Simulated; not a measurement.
# Charge state 0 of Te_Ta in LiTaO3 (R3c)

Aim: the structure, spin and electronic states of Te_Ta in LiTaO3 (R3c) with charge 0. The model is a cell of 80 host atoms with 1 Ta taken out and 1 Te put in.

Main program and level: unnamed code; plane-wave PAW DFT, PBEsol; relaxation and single points of a defect supercell.

## 1. The starting structure

The cell holds 80 atoms: 16 Li, 1 Te, 15 Ta and 48 O. Cell: a = 10.934 Å, b = 10.934 Å, c = 10.934 Å, α = 56.1°, β = 56.1°, γ = 56.1°. It derives from LiTaO3 (space group R3c). Nearest the centre at fractional (0.500, 0.500, 0.500): Te3 at 0.00 Å, O68 at 1.92 Å, O56 at 1.92 Å, O37 at 1.92 Å, O30 at 2.06 Å, O49 at 2.06 Å, O15 at 2.06 Å, Li2 at 2.99 Å.

As a file:

```xyz
80
Lattice="5.1392 2.9671 9.1830 -5.1392 2.9671 9.1830 0.0000 -5.9342 9.1830" Properties=species:S:1:pos:R:3 pbc="T T T"
Li    0.0000    0.0000    3.8900
Li    0.0000    0.0000   10.7772
Te    0.0000    0.0000   13.7634
Ta    0.0000    0.0000    6.8761
O     0.6359    1.5305    7.8359
O    -0.9262    1.2690    5.5401
O     1.5621    0.1676    5.5401
O    -0.6359   -1.4367    5.5401
O    -1.6434   -0.2145    7.8359
O     1.0075   -1.3160    7.8359
Li    0.0000   -2.9671    8.4815
Li    0.0000   -2.9671   15.3687
Ta    0.0000   -2.9671   18.3549
Ta    0.0000   -2.9671   11.4676
O     0.6359   -1.4367   12.4274
O    -0.9262   -1.6981   10.1316
O     1.5621   -2.7995   10.1316
O    -0.6359   -4.4038   10.1316
O    -1.6434   -3.1816   12.4274
O     1.0075   -4.2831   12.4274
Li   -2.5696    1.4836    8.4815
Li   -2.5696    1.4836   15.3687
Ta   -2.5696    1.4836   18.3549
Ta   -2.5696    1.4836   11.4676
O    -1.9337    3.0140   12.4274
O    -3.4958    2.7526   10.1316
O    -1.0075    1.6512   10.1316
O    -3.2055    0.0469   10.1316
O    -4.2130    1.2690   12.4274
O    -1.5621    0.1676   12.4274
Li   -2.5696   -1.4836   13.0730
Li   -2.5696   -1.4836   19.9602
Ta   -2.5696   -1.4836   22.9464
Ta   -2.5696   -1.4836   16.0591
O    -1.9337    0.0469   17.0189
O    -3.4958   -0.2145   14.7231
O    -1.0075   -1.3160   14.7231
O    -3.2055   -2.9202   14.7231
O    -4.2130   -1.6981   17.0189
O    -1.5621   -2.7995   17.0189
Li    2.5696    1.4836    8.4815
Li    2.5696    1.4836   15.3687
Ta    2.5696    1.4836   18.3549
Ta    2.5696    1.4836   11.4676
O     3.2055    3.0140   12.4274
O     1.6434    2.7526   10.1316
O     4.1317    1.6512   10.1316
O     1.9337    0.0469   10.1316
O     0.9262    1.2690   12.4274
O     3.5771    0.1676   12.4274
Li    2.5696   -1.4836   13.0730
Li    2.5696   -1.4836   19.9602
Ta    2.5696   -1.4836   22.9464
Ta    2.5696   -1.4836   16.0591
O     3.2055    0.0469   17.0189
O     1.6434   -0.2145   14.7231
O     4.1317   -1.3160   14.7231
O     1.9337   -2.9202   14.7231
O     0.9262   -1.6981   17.0189
O     3.5771   -2.7995   17.0189
Li    0.0000    2.9671   13.0730
Li    0.0000    2.9671   19.9602
Ta    0.0000    2.9671   22.9464
Ta    0.0000    2.9671   16.0591
O     0.6359    4.4976   17.0189
O    -0.9262    4.2362   14.7231
O     1.5621    3.1347   14.7231
O    -0.6359    1.5305   14.7231
O    -1.6434    2.7526   17.0189
O     1.0075    1.6512   17.0189
Li    0.0000    0.0000   17.6645
Li    0.0000    0.0000   24.5517
Ta    0.0000    0.0000   27.5379
Ta    0.0000    0.0000   20.6506
O     0.6359    1.5305   21.6104
O    -0.9262    1.2690   19.3146
O     1.5621    0.1676   19.3146
O    -0.6359   -1.4367   19.3146
O    -1.6434   -0.2145   21.6104
O     1.0075   -1.3160   21.6104
```

Screening for the image-charge correction: ε∞ = (5.06, 5.06, 5.17), ε0 = (42.66, 42.66, 37.55), from a response run on this crystal (DFPT, PBEsol) at that run's own cell.

The cell's shortest repeat is 10.3 Å.

The total moment is held at 1 μB.

## 2. Relaxing the atoms, PBEsol

Random displacements of about 0.05 Å break the site symmetry at the start, so that the relaxation can reach a distorted minimum if there is one. Forces are taken at one point at (¼, ¼, ¼). The electron count is odd, so at least one spin is unpaired; this run locks the moment at 1 μB.

The input, q0_M1.relax/input.yaml:

```yaml
crystal:
  lattice:
    - [2.56960308, 1.48356101, 4.59149847]
    - [-2.56960308, 1.48356101, 4.59149847]
    - [0.0, -2.96712207, 4.59149845]
  atoms:
    - { symbol: Li, position: [0.28240328, 0.28240328, 0.28240328] }
    - { symbol: Li, position: [0.78240328, 0.78240328, 0.78240328] }
    - { symbol: Ta, position: [0.99919127, 0.99919127, 0.99919127] }
    - { symbol: Ta, position: [0.49919127, 0.49919127, 0.49919127] }
    - { symbol: O, position: [0.86454189, 0.61706691, 0.22499564] }
    - { symbol: O, position: [0.36454189, 0.72499564, 0.11706691] }
    - { symbol: O, position: [0.72499564, 0.11706691, 0.36454189] }
    - { symbol: O, position: [0.11706691, 0.36454189, 0.72499564] }
    - { symbol: O, position: [0.22499564, 0.86454189, 0.61706691] }
    - { symbol: O, position: [0.61706691, 0.22499564, 0.86454189] }
  supercell: [2, 2, 2]
  defects: [{ substitution: { at: 2, symbol: Te } }]
basis:
  ecutwfc: 420
  xc_grid: 2
hamiltonian:
  xc: pbesol
kpoints:
  mp_grid: { grid: [1, 1, 1], shift: [0.25, 0.25, 0.25] }
magnetization:
  spin_polarized: true
  initial_magnetization: 1
  spin_locking: { lock_magnetization: hard }
scf:
  occupations: { method: fixed }
  max_iter: 80
output:
  forces: true
  charged_corrections:
    epsilon: [5.06, 5.06, 5.17]
    static_epsilon: [42.66, 42.66, 37.55]
relax:
  f_tol: 0.02
  max_steps: 80
  random_displacement: { amplitude: 0.05, seed: 5654 }
checkpoint:
  write: "../q0_M1.relax.run"
  compress: false
  write_wavefunctions: true
  write_every: 100000
```

Run with:

```
$ dft run input.yaml --threads 4 --pin off --max-ram 7536MiB --backend cpu --events-out ev --progress --plain --runs-dir out
```

Numbers of over 12 decimals in the logs are rounded to 6 here.

What it wrote:

```text
[... repeated set-up lines and file paths are left out, and long positions are rounded to six places ...]
Engine: dft, aarch64-unknown-linux-gnu
Pseudopotentials: kind: paw
Pseudopotential: Li, paw, valence charge 3, recommended cutoff 420 eV (normal), Li.paw
Pseudopotential: Te, paw, valence charge 16, recommended cutoff 420 eV (normal), Te.paw
Pseudopotential: Ta, paw, valence charge 13, recommended cutoff 420 eV (normal), Ta.paw
Pseudopotential: O, paw, valence charge 6, recommended cutoff 420 eV (normal), O.paw
Functional definition: PBEsol
  exchange = pbesol_x
  correlation = pbesol_c
Crystal: 80 atoms, lattice volume = 840.170 Å³
Basis set: ecut = 420 eV, 16399 PW (Γ), exchange–correlation on 150×150×150 points (8 copies of the dense FFT grid, shifted against one another)
Bands: 354, of which v1, the nominal top of the filled ones, is band 274 counted from 1 (273 counted from 0)
Symmetry: 1 space group operations
k-points: 1
Non-local potential: Li, projectors of the file, l = 0: 3, l = 1: 2, l = 2: 1
Non-local potential: Te, projectors of the file, l = 0: 2, l = 1: 2, l = 2: 2, l = 3: 2
Non-local potential: Ta, projectors of the file, l = 0: 3, l = 1: 2, l = 2: 2, l = 3: 1
Non-local potential: O, projectors of the file, l = 0: 2, l = 1: 2, l = 2: 1
PAW form: soft (Blöchl's): semilocal exchange-correlation on the pseudo side does not see the compensation charge
PAW frozen core: Te, regenerated for the run's functional, and the local potential with it (the file was generated under x = pbe(κ = 0.804, μ = 0.219515), c = pbe(β = 0.066725))
PAW frozen core: Ta, regenerated for the run's functional, and the local potential with it (the file was generated under x = pbe(κ = 0.804, μ = 0.219515), c = pbe(β = 0.066725))
PAW frozen core: O, regenerated for the run's functional, and the local potential with it (the file was generated under x = pbe(κ = 0.804, μ = 0.219515), c = pbe(β = 0.066725))
PAW one-centre angular grid: Li, 110 points (default); XC on 64 Gauss nodes
PAW one-centre angular grid: Te, 590 points (default); XC on 64 Gauss nodes
PAW one-centre angular grid: Ta, 590 points (default); XC on 64 Gauss nodes
PAW one-centre angular grid: O, 110 points (default); XC on 64 Gauss nodes
Initial density: superposition of atomic densities (chi_scale 0.1, normalization cell, long waves kept (reshape's long-wave potential 0.16 eV rms))
Starting moments: Σ|m| = 1 μB on 80 of 80 sites
Initial wavefunctions: pseudopotential atomic-orbital guess
Functional: x = pbesol(κ = 0.804, μ = 0.123457), c = pbesol(β = 0.046)
SCF iter   1: F=—  HF=-184263.726130 eV  |F-HF|=—  |Δ(HF+E_count)|=         —  Δρ=3.29e-2 (↑3.12e-2 ↓3.29e-2)  dr2=3.58e1  dr2_m=3.49e-2  M=1.000 μB ∫|m|=1.021 μB  β_m=0.30  ethr=3.10e-3  ⟨swp⟩=4.0  Hψ=2138  notcnv=0  defer=153
preconditioner: auto → Resta (q_TF=auto, 2.540 Å⁻¹)  ε∞=4.8  [insulator: Δε(μ)=0.133 eV  Ē_g=12.839 eV  n_scr=234 (ndim 8)  ℏωp=25.1 eV  f_vac=0.000  ε∞_Penn≈4.8]
spin=Collinear: Resta preconditioning applied to the charge; magnetization (m = ρ↑ − ρ↓) channel mixes plain (no charge-response kernel on spin).
SCF iter   2: F=—  HF=-184258.862402 eV  |F-HF|=—  |Δ(HF+E_count)|=    4.86e0  Δρ=2.22e-2 (↑2.11e-2 ↓2.22e-2)  dr2=1.36e1  dr2_m=4.30e-2  M=1.000 μB ∫|m|=1.035 μB  β_m=0.52  ethr=3.10e-3  ⟨swp⟩=3.0  Hψ=1069  notcnv=0  defer=152
SCF iter   3: F=—  HF=-184256.596017 eV  |F-HF|=—  |Δ(HF+E_count)|=    2.27e0  Δρ=7.74e-3 (↑7.14e-3 ↓7.74e-3)  dr2=1.73e0  dr2_m=9.34e-3  M=1.000 μB ∫|m|=1.066 μB  β_m=0.57  ethr=2.48e-3  ⟨swp⟩=2.5  Hψ=947  notcnv=0  defer=150
SCF iter   4: F=—  HF=-184256.428960 eV  |F-HF|=—  |Δ(HF+E_count)|=   1.67e-1  Δρ=2.10e-3 (↑2.10e-3 ↓1.85e-3)  dr2=1.39e-1  dr2_m=1.30e-3  M=1.000 μB ∫|m|=1.078 μB  β_m=0.67  ethr=3.17e-4  ⟨swp⟩=2.5  Hψ=1035  notcnv=0  defer=157
SCF iter   5: F=—  HF=-184256.455430 eV  |F-HF|=—  |Δ(HF+E_count)|=   2.65e-2  Δρ=1.09e-3 (↑1.00e-3 ↓1.09e-3)  dr2=3.42e-2  dr2_m=7.78e-5  M=1.000 μB ∫|m|=1.079 μB  β_m=0.68  ethr=2.54e-5  ⟨swp⟩=2.5  Hψ=1036  notcnv=0  defer=157
SCF iter   6: F=—  HF=-184256.461051 eV  |F-HF|=—  |Δ(HF+E_count)|=   5.62e-3  Δρ=3.59e-4 (↑3.59e-4 ↓3.55e-4)  dr2=4.16e-3  dr2_m=7.23e-6  M=1.000 μB ∫|m|=1.080 μB  β_m=0.74  ethr=6.25e-6  ⟨swp⟩=2.5  Hψ=950  notcnv=0  defer=157
SCF iter   7: F=—  HF=-184256.462634 eV  |F-HF|=—  |Δ(HF+E_count)|=   1.58e-3  Δρ=1.60e-4 (↑1.60e-4 ↓1.58e-4)  dr2=8.19e-4  dr2_m=1.87e-6  M=1.000 μB ∫|m|=1.080 μB  β_m=0.75  ethr=7.60e-7  ⟨swp⟩=2.5  Hψ=1021  notcnv=0  defer=156
SCF iter   8: F=—  HF=-184256.462832 eV  |F-HF|=—  |Δ(HF+E_count)|=   1.98e-4  Δρ=6.87e-5 (↑6.87e-5 ↓6.29e-5)  dr2=1.34e-4  dr2_m=8.88e-7  M=1.000 μB ∫|m|=1.080 μB  β_m=0.73  ethr=1.50e-7  ⟨swp⟩=2.5  Hψ=947  notcnv=0  defer=156
SCF iter   9: F=—  HF=-184256.462851 eV  |F-HF|=—  |Δ(HF+E_count)|=   1.91e-5  Δρ=1.89e-5 (↑1.85e-5 ↓1.89e-5)  dr2=1.12e-5  dr2_m=5.04e-8  M=1.000 μB ∫|m|=1.080 μB  β_m=0.82  ethr=2.45e-8  ⟨swp⟩=2.0  Hψ=945  notcnv=0  defer=157
SCF iter  10: F=-184256.462857 eV  HF=-184256.462859 eV  |F-HF|=2.20e-6  |Δ(HF+E_count)|=   7.76e-6  Δρ=1.17e-5 (↑1.15e-5 ↓1.17e-5)  dr2=4.02e-6  dr2_m=5.88e-9  M=1.000 μB ∫|m|=1.080 μB  ethr=1.83e-9  ⟨swp⟩=3.5  Hψ=1649  notcnv=0
SCF 1 converged in 10 iterations: F = -184256.462857 eV  dr2 = 4.02e-6
  greatest PAW one-centre occupation: 1.000 electrons in one spin orbital (limit 2), on the Ta atom at site 3 (counted from 0), in its partial waves of l = 0
relax step   1: F+E_penalty+E_count = -184256.46285653 eV  Δ(F+E_penalty+E_count) = +0.000e0 eV  max|allowed force component| = 2.128e0 eV/Å  Δτ_max = 0.0000 Å  (10 SCF iters, dr2 threshold 1.00e-5 eV, accepted)
[... the SCF cycles and remarks between the steps are left out from here to the last step ...]
relax step   2: F+E_penalty+E_count = -184257.72414394 eV  Δ(F+E_penalty+E_count) = -1.261e0 eV  max|allowed force component| = 8.190e-1 eV/Å  Δτ_max = 0.0949 Å  (6 SCF iters, dr2 threshold 1.00e-4 eV, accepted)
relax step   3: F+E_penalty+E_count = -184257.85866309 eV  Δ(F+E_penalty+E_count) = -1.345e-1 eV  max|allowed force component| = 6.080e-1 eV/Å  Δτ_max = 0.0749 Å  (6 SCF iters, dr2 threshold 4.19e-5 eV, accepted)
relax step   4: F+E_penalty+E_count = -184257.92226670 eV  Δ(F+E_penalty+E_count) = -6.360e-2 eV  max|allowed force component| = 6.984e-1 eV/Å  Δτ_max = 0.0828 Å  (6 SCF iters, dr2 threshold 5.48e-5 eV, accepted)
relax step   5: F+E_penalty+E_count = -184257.99781865 eV  Δ(F+E_penalty+E_count) = -7.555e-2 eV  max|allowed force component| = 1.199e-1 eV/Å  Δτ_max = 0.0430 Å  (5 SCF iters, dr2 threshold 1.00e-4 eV, accepted)
relax step   6: F+E_penalty+E_count = -184258.00799821 eV  Δ(F+E_penalty+E_count) = -1.018e-2 eV  max|allowed force component| = 2.592e-2 eV/Å  Δτ_max = 0.0322 Å  (7 SCF iters, dr2 threshold 8.99e-7 eV, accepted)
SCF iter   1: F=—  HF=-184258.008709 eV  |F-HF|=—  |Δ(HF+E_count)|=         —  Δρ=1.84e-4 (↑1.66e-4 ↓1.84e-4)  dr2=6.00e-4  dr2_m=7.55e-6  M=1.000 μB ∫|m|=1.086 μB  β_m=0.30  ethr=1.69e-6  ⟨swp⟩=4.0  Hψ=1245  notcnv=0  defer=157
SCF iter   2: F=—  HF=-184258.008661 eV  |F-HF|=—  |Δ(HF+E_count)|=   4.84e-5  Δρ=1.24e-4 (↑1.12e-4 ↓1.24e-4)  dr2=2.45e-4  dr2_m=4.00e-6  M=1.000 μB ∫|m|=1.086 μB  β_m=0.54  ethr=1.10e-7  ⟨swp⟩=1.0  Hψ=732  notcnv=0  defer=148
SCF iter   3: F=—  HF=-184258.008625 eV  |F-HF|=—  |Δ(HF+E_count)|=   3.55e-5  Δρ=3.65e-5 (↑3.36e-5 ↓3.65e-5)  dr2=3.35e-5  dr2_m=2.86e-7  M=1.000 μB ∫|m|=1.086 μB  β_m=0.56  ethr=4.47e-8  ⟨swp⟩=2.5  Hψ=1045  notcnv=0  defer=148
SCF iter   4: F=—  HF=-184258.008713 eV  |F-HF|=—  |Δ(HF+E_count)|=   8.80e-5  Δρ=8.40e-6 (↑8.31e-6 ↓8.40e-6)  dr2=2.76e-6  dr2_m=5.48e-9  M=1.000 μB ∫|m|=1.086 μB  β_m=0.75  ethr=6.12e-9  ⟨swp⟩=2.0  Hψ=813  notcnv=0  defer=148
SCF iter   5: F=—  HF=-184258.008713 eV  |F-HF|=—  |Δ(HF+E_count)|=   4.23e-8  Δρ=3.51e-6 (↑3.44e-6 ↓3.51e-6)  dr2=3.65e-7  dr2_m=5.85e-10  M=1.000 μB ∫|m|=1.085 μB  β_m=0.74  ethr=5.04e-10  ⟨swp⟩=2.0  Hψ=1069  notcnv=0  defer=148
SCF iter   6: F=-184258.008713 eV  HF=-184258.008713 eV  |F-HF|=3.87e-8  |Δ(HF+E_count)|=   1.12e-8  Δρ=1.79e-6 (↑1.74e-6 ↓1.79e-6)  dr2=9.05e-8  dr2_m=1.61e-10  M=1.000 μB ∫|m|=1.085 μB  ethr=1.83e-11  ⟨swp⟩=4.0  Hψ=1933  notcnv=0
SCF 7 converged in 6 iterations: F = -184258.008713 eV  dr2 = 9.05e-8
relax step   7: F+E_penalty+E_count = -184258.00871311 eV  Δ(F+E_penalty+E_count) = -7.149e-4 eV  max|allowed force component| = 1.746e-2 eV/Å  Δτ_max = 0.0041 Å  (6 SCF iters, accepted)
NSCF: frozen V_eff on 1 k-points
the band table was solved once a step of the walk had ended and its energy, with any forces and stress, was formed, with the checks that follow a solve (3129 applications of the Hamiltonian). They found nothing against the state; [...]
SCF converged after 6 iterations
Stability checked in part: among states of this total moment the steps that led to this state did not find it unstable. No probe was made; neither looks for a lower state of another moment (fixed_total_moment; see scf.lower_state_search)
Magnetization: 1.0000 μB (274.0000 up, 273.0000 down)
Absolute magnetization: 1.0697 μB (∫|ρ↑−ρ↓|, with the PAW one-centre terms)
Spin contamination: 0.0007 ħ² per cell (⟨S²⟩ above its minimum at these occupations)
Per-site moments (μB) at R_I (Å): [(3.924191041492717e-6, 0.843086), (-0.00019978, 0.834970), (0.120512, 0.820877), [... 77 left out ...]
Free energy (F): -184258.008713 eV
Harris-Foulkes:  -184258.008713 eV  (|F-HF|=3.87e-8)
Internal energy: -184258.008713 eV  (E = F + TS)
E sigma→0 (E₀):  -184258.008713 eV
Fermi energy:    9.848638 (↑ 9.848638, ↓ 7.658468) eV
--- Per-component energies (eV) ---
  E_band       = -4733.100797
  E_kinetic    = 14397.781664
  E_local      = -31956.180184  (includes V_loc(G=0)·N_el)
  E_nonlocal   = 1738.565884
  E_hartree    = 11486.454750
  E_xc         = -7042.367599
  E_vxc        = -7865.440263  (∫ρ·V_xc dr)
  E_paw        = -136309.842951  (= ΣΔE_a)
  E_vpaw       = -4020.858417  (= ΣTr[D̂ρ^β])
  E_aug_tail   = 0.120619  (compensation charges beyond the density's cutoff)
  E_ewald      = -36577.814228
  E_core_change = 5.273332  (= ΣΔE_core)
  E_smearing   = -0.000000  (= −TS)
  E_closure    = -0.000000  (closes the sum)
  Σ components = -184258.008713   (vs F -184258.008713, Δ=0.00e0)
--- Forces (eV/Å), atoms counted from 1 ---
  atom   1  Li     0.00060575    -0.00045238    -0.00566720
  atom   2  Li     0.00009448    -0.00112424    -0.00420624
  atom   3  Te    -0.00377011     0.00025803    -0.01061749
  [... 11 atoms left out ...]
  atom  15  O     -0.00182844    -0.00086971     0.00057498
  [... 14 atoms left out ...]
  atom  30  O      0.00496476    -0.00119217     0.00602395
  [... 6 atoms left out ...]
  atom  37  O     -0.00503522    -0.00598015     0.00280108
  [... 11 atoms left out ...]
  atom  49  O      0.00482289    -0.00130935    -0.00050895
  [... 1 atom left out ...]
  atom  51  Li    -0.00227692    -0.00146858    -0.00160523
  [... 4 atoms left out ...]
  atom  56  O      0.01045404    -0.00112033     0.00233202
  [... 4 atoms left out ...]
  atom  61  Li     0.00194971    -0.00078817    -0.00113553
  [... 6 atoms left out ...]
  atom  68  O     -0.00365730     0.00722320     0.00419738
  [... 12 atoms left out ...]
  max |Σ_I F_I| component: 4.68e-5 eV/Å
--- Band table (eV) ---
  k-point 0 ↑: bands = ["-59.1745", "-59.1561", "-59.1553", "-59.1538", [... 346 left out ...] "18.1117", "18.1664", "18.1989", "18.2240"]
  k-point 0 ↓: bands = ["-59.1717", "-59.1525", "-59.1477", "-59.1452", [... 346 left out ...] "18.1158", "18.1750", "18.2160", "18.2312"]
--- Relaxed structure (7 steps of the walk, 7 accepted, 0 SCFs on fresh bases) ---
  F+E_penalty+E_count = -184258.00871311 eV   max|allowed force component| = 1.746e-2 eV/Å
  atoms:
    - { symbol: Li, position: [0.141940, 0.141926, 0.141441] }
    - { symbol: Li, position: [0.389740, 0.389785, 0.389235] }
    - { symbol: Te, position: [0.498864, 0.498797, 0.498398] }
    [... 11 atoms left out ...]
    - { symbol: O, position: [0.437164, 0.300181, 0.612570] }
    [... 14 atoms left out ...]
    - { symbol: O, position: [0.300119, 0.612982, 0.436725] }
    [... 6 atoms left out ...]
    - { symbol: O, position: [0.357540, 0.554011, 0.691910] }
    [... 11 atoms left out ...]
    - { symbol: O, position: [0.612949, 0.437172, 0.299777] }
    [... 1 atom left out ...]
    - { symbol: Li, position: [0.645383, 0.138047, 0.641870] }
    [... 4 atoms left out ...]
    - { symbol: O, position: [0.692315, 0.357651, 0.553543] }
    [... 4 atoms left out ...]
    - { symbol: Li, position: [0.642268, 0.645311, 0.137649] }
    [... 6 atoms left out ...]
    - { symbol: O, position: [0.554020, 0.692321, 0.357091] }
    [... 12 atoms left out ...]
```

Wall time 3.5 min (4 threads of Arm Neoverse V1, shared host); peak memory 3.5 GiB; 14 min of CPU time.

Relaxation path:

```csv
step,energy less that of the first step (eV),largest force component (eV/Å)
1,0.0000,2.1280
2,-1.2613,0.8190
3,-1.3958,0.6080
4,-1.4594,0.6984
5,-1.5350,0.1199
6,-1.5451,0.0259
7,-1.5459,0.0175
```

The atoms that moved most (Å, from the sites as typed, ahead of the random displacement, the mean shift of all atoms taken out):

```
atom      dx      dy      dz  length
 O37  -0.002  -0.088   0.002   0.088
 O68  -0.075   0.046   0.002   0.088
 O56   0.077   0.042   0.002   0.088
 O30  -0.046  -0.053  -0.031   0.076
 O15   0.068  -0.013  -0.031   0.076
 O49  -0.023   0.065  -0.031   0.076
 Li2   0.000   0.000  -0.044   0.044
Li51   0.038  -0.004   0.016   0.041
```

The largest force component ends at 0.0175 eV/Å, within the tolerance of 0.02 eV/Å. The energy fell by 1.55 eV, counted from the randomly displaced start.

Neighbours of Te3 at the end:

| atom | distance (Å) |
| --- | --- |
| O56 | 1.990 |
| O68 | 1.991 |
| O37 | 1.991 |
| O49 | 2.097 |
| O15 | 2.097 |
| O30 | 2.098 |
| Li2 | 3.006 |
| Li61 | 3.071 |
| Li31 | 3.071 |
| Li51 | 3.071 |

(Part 1 of 3 ends here.)

[Logs are printed without paths, hosts, clocks, repeated set-up lines and the standing remarks that a program may print on its own settings, such as how far it seeks lower states.]

[Hosts, paths, dates, database ids (printed as entryN), source tags and the programs' standing remarks are cut or masked in the printed files.]

[A defect's name tells the site on which it was built; relaxed atoms can leave that site.]

[For some hosts the program warned that the k-mesh of the response run may be too coarse for force constants and the static dielectric constant; such warnings are not shown here.]
